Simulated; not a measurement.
# Magnetic state of NiI2 from several starts

Aim: find out whether NiI2 carries moments, and which collinear order costs least.

Program: an electronic-structure code. Level of theory: PBE with U = 6 eV on Ni d; plane-wave spin-polarised DFT, collinear, PAW, self-consistent single point; PAW set soft_1. Results are calculated unless marked as measured.

Report form: the programs' logs are mostly left out.

The database entry behind the starting cell differs from later determinations by our own check (an axis about 0.9 % short against later determinations), so it need not match the best structure at ambient conditions.

**1. The starting structure**

It takes space group R-3m (No. 166, trigonal). Conventional cell: a = 3.892 Å, b = 3.892 Å, c = 19.634 Å, α = 90.00°, β = 90.00°, γ = 120.00°. Nearest to Ni lie 6 I at 2.78 Å. Nearest to I lie 3 Ni at 2.78 Å. Farther neighbours and most contacts between anions are not listed.

Coordinates:

```cif
data_structure
_symmetry_space_group_name_H-M 'R-3m:H'
_symmetry_Int_Tables_number 166
_cell_length_a 3.8920
_cell_length_b 3.8920
_cell_length_c 19.6340
_cell_angle_alpha 90.000
_cell_angle_beta 90.000
_cell_angle_gamma 120.000
_cell_volume 257.56
loop_
_atom_site_label
_atom_site_type_symbol
_atom_site_symmetry_multiplicity
_atom_site_Wyckoff_symbol
_atom_site_fract_x
_atom_site_fract_y
_atom_site_fract_z
_atom_site_occupancy
Ni1 Ni 3 a 0.00000 0.00000 0.00000 1
I1 I 6 c 0.00000 0.00000 0.25000 1
```

**2. Run 1 (ferro +)**

A self-consistent run from these starting moments shows which magnetic state they lead to.

All moments start parallel, the simplest order.

Input file input.yaml:

```yaml
crystal:
  lattice:
    - [1.946, 1.1235236238, 6.5446666667]
    - [-1.946, 1.1235236238, 6.5446666667]
    - [0.0, -2.2470472477, 6.5446666667]
  atoms:
    - { symbol: Ni, position: [0.0, 0.0, 0.0], spin: 2.0 }
    - { symbol: I, position: [0.25, 0.25, 0.25] }
    - { symbol: I, position: [0.75, 0.75, 0.75] }
magnetization:
  spin_polarized: true
kpoints:
  mp_grid: { grid: [8, 8, 8] }
hamiltonian:
  xc: pbe
  hubbard:
    sites: [{ species: Ni, l: d, u_eff: 6.0 }]
    projectors: ortho-atomic
  pseudopotentials: { kind: paw, paw: { folder: soft_1 } }
scf:
  occupations: { method: fermi_dirac, width: 0.05 }
checkpoint:
  write: ground.run
  compress: false
  write_wavefunctions: false
  write_every: 100000
```

Started as:

```bash
$ dft run input.yaml --threads 4 --pin off --max-ram 8192MiB --backend cpu --events-out ev --progress --plain --runs-dir out
```

The job ended after 28 s (4 threads of Intel Xeon Platinum 8375C at 2.90GHz (Ice Lake), shared host; peak memory 1.4 GiB; 99 s of CPU time).

Site moment by atom:

```
atom  site moment (μB)
 Ni1              1.52
  I2              0.15
  I3              0.15
```

The run ends ferromagnetic, with moments up to 1.52 μB.

**3. Run 2 (antiferro q=(0,0,1/2) +−)**

Wavevectors q are in fractions of the reciprocal vectors of the first cell as typed.

Opposed moments come next; the k mesh has the same density, so that energies compare.

The shells start from the occupation matrices of the lowest run so far, in the hope that the orders share one orbital state.

The cell is doubled to 6 atoms to hold this order.

Input file input.yaml:

```yaml
crystal:
  lattice:
    - [1.946, 1.1235236238, 6.5446666667]
    - [-1.946, 1.1235236238, 6.5446666667]
    - [0.0, -4.4940944954, 13.0893333334]
  atoms:
    - { symbol: Ni, position: [0.0, 0.0, 0.0], spin: 2.0 }
    - { symbol: Ni, position: [0.0, 0.0, 0.5], spin: -2.0 }
    - { symbol: I, position: [0.25, 0.25, 0.125] }
    - { symbol: I, position: [0.25, 0.25, 0.625] }
    - { symbol: I, position: [0.75, 0.75, 0.375] }
    - { symbol: I, position: [0.75, 0.75, 0.875] }
magnetization:
  spin_polarized: true
kpoints:
  mp_grid: { grid: [8, 8, 4] }
hamiltonian:
  xc: pbe
  hubbard:
    occupation_matrices:
      a0_more:
        matrix:
          - [0.9972, 0.0, 0.0, 0.0, 0.0]
          - [0.0, 0.9978, 0.0, 0.0, -0.0003]
          - [0.0, 0.0, 0.9978, -0.0003, 0.0]
          - [0.0, 0.0, -0.0003, 0.9972, 0.0]
          - [0.0, -0.0003, 0.0, 0.0, 0.9972]
      a0_less:
        matrix:
          - [0.9946, 0.0, 0.0, 0.0, 0.0]
          - [0.0, 0.4982, 0.0, 0.0, 0.336]
          - [0.0, 0.0, 0.4982, 0.336, 0.0]
          - [0.0, 0.0, 0.336, 0.7671, 0.0]
          - [0.0, 0.336, 0.0, 0.0, 0.7671]
    sites:
      - { site: 0, l: d, u_eff: 6.0, starting_ns: [{ spin: up, occupation_matrix: a0_more }, { spin: down, occupation_matrix: a0_less }] }
      - { site: 1, l: d, u_eff: 6.0, starting_ns: [{ spin: up, occupation_matrix: a0_less }, { spin: down, occupation_matrix: a0_more }] }
    projectors: ortho-atomic
  pseudopotentials: { kind: paw, paw: { folder: soft_1 } }
scf:
  occupations: { method: fermi_dirac, width: 0.05 }
  lower_state_search: "off"
checkpoint:
  write: ground.run
  compress: false
  write_wavefunctions: false
  write_every: 100000
output:
  write_density: true
  write_potential: true
  elf: true
  volumetric_format: npy
```

Run time: 28 s. Hardware: 4 threads; peak memory 1.6 GiB; 1.8 min of CPU time.

Site moment by atom:

```
atom  site moment (μB)
 Ni1              1.52
 Ni2             -1.52
  I3              0.05
  I4             -0.05
  I5             -0.05
  I6              0.05
```

The run ends antiferromagnetic, with moments up to 1.52 μB, 0.411 meV an atom below the first run in free energy.

**4. Order 3, typed as ferro +**

The density is converged from the given moments; the state reached depends on that start.

The same order again, its shells started from the orbital state of the lowest run.

Input file input.yaml:

```yaml
crystal:
  lattice:
    - [1.946, 1.1235236238, 6.5446666667]
    - [-1.946, 1.1235236238, 6.5446666667]
    - [0.0, -2.2470472477, 6.5446666667]
  atoms:
    - { symbol: Ni, position: [0.0, 0.0, 0.0], spin: 2.0 }
    - { symbol: I, position: [0.25, 0.25, 0.25] }
    - { symbol: I, position: [0.75, 0.75, 0.75] }
magnetization:
  spin_polarized: true
kpoints:
  mp_grid: { grid: [8, 8, 8] }
hamiltonian:
  xc: pbe
  hubbard:
    occupation_matrices:
      a0_more:
        matrix:
          - [0.997, 0.0, 0.0, -0.0001, 0.0]
          - [0.0, 0.9977, 0.0, 0.0, -0.0003]
          - [0.0, 0.0, 0.9977, -0.0003, 0.0]
          - [-0.0001, 0.0, -0.0003, 0.997, 0.0]
          - [0.0, -0.0003, 0.0, 0.0, 0.9969]
      a0_less:
        matrix:
          - [0.9948, 0.0, 0.0014, -0.0008, 0.0]
          - [0.0, 0.5082, 0.0, 0.0, 0.3325]
          - [0.0014, 0.0, 0.4954, 0.3398, 0.0]
          - [-0.0008, 0.0, 0.3398, 0.7633, 0.0]
          - [0.0, 0.3325, 0.0, 0.0, 0.7675]
    sites:
      - { site: 0, l: d, u_eff: 6.0, starting_ns: [{ spin: up, occupation_matrix: a0_more }, { spin: down, occupation_matrix: a0_less }] }
    projectors: ortho-atomic
  pseudopotentials: { kind: paw, paw: { folder: soft_1 } }
scf:
  occupations: { method: fermi_dirac, width: 0.05 }
  lower_state_search: "off"
checkpoint:
  write: ground.run
  compress: false
  write_wavefunctions: false
  write_every: 100000
```

Wall time 17 s (4 threads); peak memory 0.94 GiB; 62 s of CPU time.

Site moment by atom:

```csv
atom,site moment (μB)
Ni1,1.52
I2,0.15
I3,0.15
```

The run ends ferromagnetic, with moments up to 1.52 μB.

It ends on the same state as the earlier run of this order.

**5. The states side by side**

Lowest of the starts tried; no proof of the ground state. Ranking, by row:

```csv
typed order,final state,order kept,energy over the lowest (meV an atom),energy (meV a magnetic atom),largest moment (μB),net moment (μB a cell),atoms
"antiferro q=(0,0,1/2) +-",antiferromagnetic,yes,0,0,1.518,0,6
ferro +,ferromagnetic,yes,0.411,1.234,1.523,2,3
```

**6. Results**

| Property | Result |
| --- | --- |
| lowest state found | antiferromagnetic (typed antiferro q=(0,0,1/2) +−) |
| largest site moment in that state | 1.52 μB |
| net moment a cell in that state | 0 μB |
| next state | ferromagnetic, 1.23 meV a magnetic atom higher |

What this shows: Of the runs that finished, the antiferromagnetic state from the start «antiferro q=(0,0,1/2) +−» lies lowest, with moments up to 1.52 μB, 1.2 meV a magnetic atom below the next, a ferromagnetic state. The two lowest states lie so close that the mesh, the functional or spin–orbit coupling could swap them. The moments on Ni change by no more than 1 % between the orders, so they keep their size.

**Limits.** Only 2 distinct collinear end states were compared; further patterns, canted and longer-period orders are not in the ranking. The cell is a database entry; whether it is the phase that this substance takes at low temperature was not checked, so the results belong to this structure alone. The program's own search for lower states was off in the run that this rests on.

[Logs and program files are shortened in this print: banners, set-up blocks, solver, clock and traceback lines can be left out without a mark of their own.]

[Logs are printed without paths, hosts, clocks, repeated set-up lines and the standing remarks that a program may print on its own settings, such as how far it seeks lower states.]

[Hosts, paths, dates, database ids (printed as entryN), source tags and the programs' standing remarks are cut or masked in the printed files.]

[Where a cell is said to come from a database of computed structures, the database is the Materials Project.]
